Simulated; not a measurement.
# Collinear magnetic orders of CuI (Marshite)

Does CuI (Marshite) prefer parallel or opposed moments?

Program: an electronic-structure code. Level of theory: LDA with U = 3.6 eV on Cu d; plane-wave spin-polarised DFT, collinear, default PAW files, self-consistent single point. Results are calculated unless marked as measured.

Most raw output is cut from this account.

The database entry behind the starting cell differs from later determinations by our own check (about 0.15 % long (mineral sample)), so it need not match the best structure at ambient conditions.

### Step 1. The structure

Symmetry: F-43m, No. 216, cubic system. The conventional cell has a = 6.063 Å, b = 6.063 Å, c = 6.063 Å, α = 90.00°, β = 90.00°, γ = 90.00°. Nearest to Cu lie 4 I at 2.63 Å. I has 4 Cu at 2.63 Å nearest. Farther neighbours and most contacts between anions are not listed.

As a file:

```cif
data_structure
_symmetry_space_group_name_H-M 'P 1'
_symmetry_Int_Tables_number 1
_cell_length_a 4.2872
_cell_length_b 4.2872
_cell_length_c 4.2872
_cell_angle_alpha 60.000
_cell_angle_beta 60.000
_cell_angle_gamma 60.000
_cell_volume 55.72
loop_
_atom_site_label
_atom_site_type_symbol
_atom_site_fract_x
_atom_site_fract_y
_atom_site_fract_z
_atom_site_occupancy
Cu1 Cu 0.25000 0.25000 0.25000 1
I2 I 0.00000 0.00000 0.00000 1
```

### Step 2. Order 1, typed as ferro +

The density is converged from the given moments; the state reached depends on that start.

All moments start parallel, the simplest order.

Input file input.yaml:

```yaml
crystal:
  lattice:
    - [0.0, 3.0315, 3.0315]
    - [3.0315, 0.0, 3.0315]
    - [3.0315, 3.0315, 0.0]
  atoms:
    - { symbol: Cu, position: [0.25, 0.25, 0.25], spin: 1.0 }
    - { symbol: I, position: [0.0, 0.0, 0.0] }
magnetization:
  spin_polarized: true
kpoints:
  mp_grid: { grid: [10, 10, 10] }
hamiltonian:
  xc: lda
  hubbard: { sites: [{ species: Cu, l: d, u_eff: 3.6 }] }
scf:
  occupations: { method: fermi_dirac, width: 0.1 }
  lower_state_search: "off"
checkpoint:
  write: ground.run
  compress: false
  write_wavefunctions: false
  write_every: 100000
```

Started as:

```bash
$ dft run input.yaml --threads 2 --pin off --max-ram 5120MiB --backend cpu --events-out ev --progress --plain --runs-dir out
```

The job ended after 8.8 s (2 threads of Arm Neoverse V2, shared host; peak memory 0.42 GiB).

The site moment vanishes on all atoms.

The run ends non-magnetic by the rule used here (no moment over 0.15 μB; the largest is 0.000).

### Step 3. Run 2 (antiferro q=(0,1/2,1/2) +−)

Wavevectors q are in fractions of the reciprocal vectors of the first cell as typed.

Now an order with opposed moments, at the same cutoff and smearing.

The cell is doubled to 4 atoms to hold this order.

input.yaml, the sections that differ from step 2:

```yaml
crystal:
  lattice:
    - [0.0, 3.0315, 3.0315]
    - [6.063, 0.0, 6.063]
    - [6.063, 3.0315, 3.0315]
  atoms:
    - { symbol: Cu, position: [0.25, 0.0, 0.25], spin: 1.0 }
    - { symbol: Cu, position: [0.25, 0.5, 0.25], spin: -1.0 }
    - { symbol: I, position: [0.0, 0.0, 0.0] }
    - { symbol: I, position: [0.0, 0.5, 0.0] }
kpoints:
  mp_grid: { grid: [10, 5, 10] }
# magnetization, hamiltonian, scf, checkpoint: as in step 2
```

The job ended after 21 s (2 threads; peak memory 0.69 GiB; 41 s of CPU time).

The site moment vanishes on all atoms.

The run ends non-magnetic by the rule used here (no moment over 0.15 μB; the largest is 0.000).

### Step 4. Start 3: antiferro q=(0,0,1/2) +−

The cell is doubled to 4 atoms to hold this order.

This run holds the same structure in another cell (b 8.574 → 4.287 Å, c 7.426 → 8.574 Å, α 30.0 → 60.0°, β 54.7 → 60.0°).

input.yaml, the sections that differ from step 3:

```yaml
crystal:
  lattice:
    - [0.0, 3.0315, 3.0315]
    - [3.0315, 0.0, 3.0315]
    - [6.063, 6.063, 0.0]
  atoms:
    - { symbol: Cu, position: [0.25, 0.25, 0.125], spin: 1.0 }
    - { symbol: Cu, position: [0.25, 0.25, 0.625], spin: -1.0 }
    - { symbol: I, position: [0.0, 0.0, 0.0] }
    - { symbol: I, position: [0.0, 0.0, 0.5] }
kpoints:
  mp_grid: { grid: [10, 10, 5] }
# magnetization, hamiltonian, scf, checkpoint: as in step 3
```

Elapsed: 20 s, on 2 threads; peak memory 0.64 GiB; 39 s of CPU time.

The site moment vanishes on all atoms.

The run ends non-magnetic by the rule used here (no moment over 0.15 μB; the largest is 0.000).

### Step 5. Results

```yaml
lowest_state_found: non-magnetic
starts_that_kept_a_moment: 0 of 3
```

**Reading.** None of the 3 starts keeps a moment, so these runs find no magnetism at this level; orders in larger cells may still exist. The runs' energies spread over under 0.001 meV an atom.

**Limits.** Only 1 distinct end states were reached, which is no proof of the ground state: further patterns and wavevectors are not in the ranking. The cell is a database entry; whether it is the phase that this substance takes at low temperature was not checked, so the results belong to this structure alone. The program's own search for lower states was off in the run that this rests on.

[Logs and program files are shortened in this print: banners, set-up blocks, solver, clock and traceback lines can be left out without a mark of their own.]

[Logs are printed without paths, hosts, clocks, repeated set-up lines and the standing remarks that a program may print on its own settings, such as how far it seeks lower states.]

[Hosts, paths, dates, database ids (printed as entryN), source tags and the programs' standing remarks are cut or masked in the printed files.]

[Where a cell is said to come from a database of computed structures, the database is the Materials Project.]
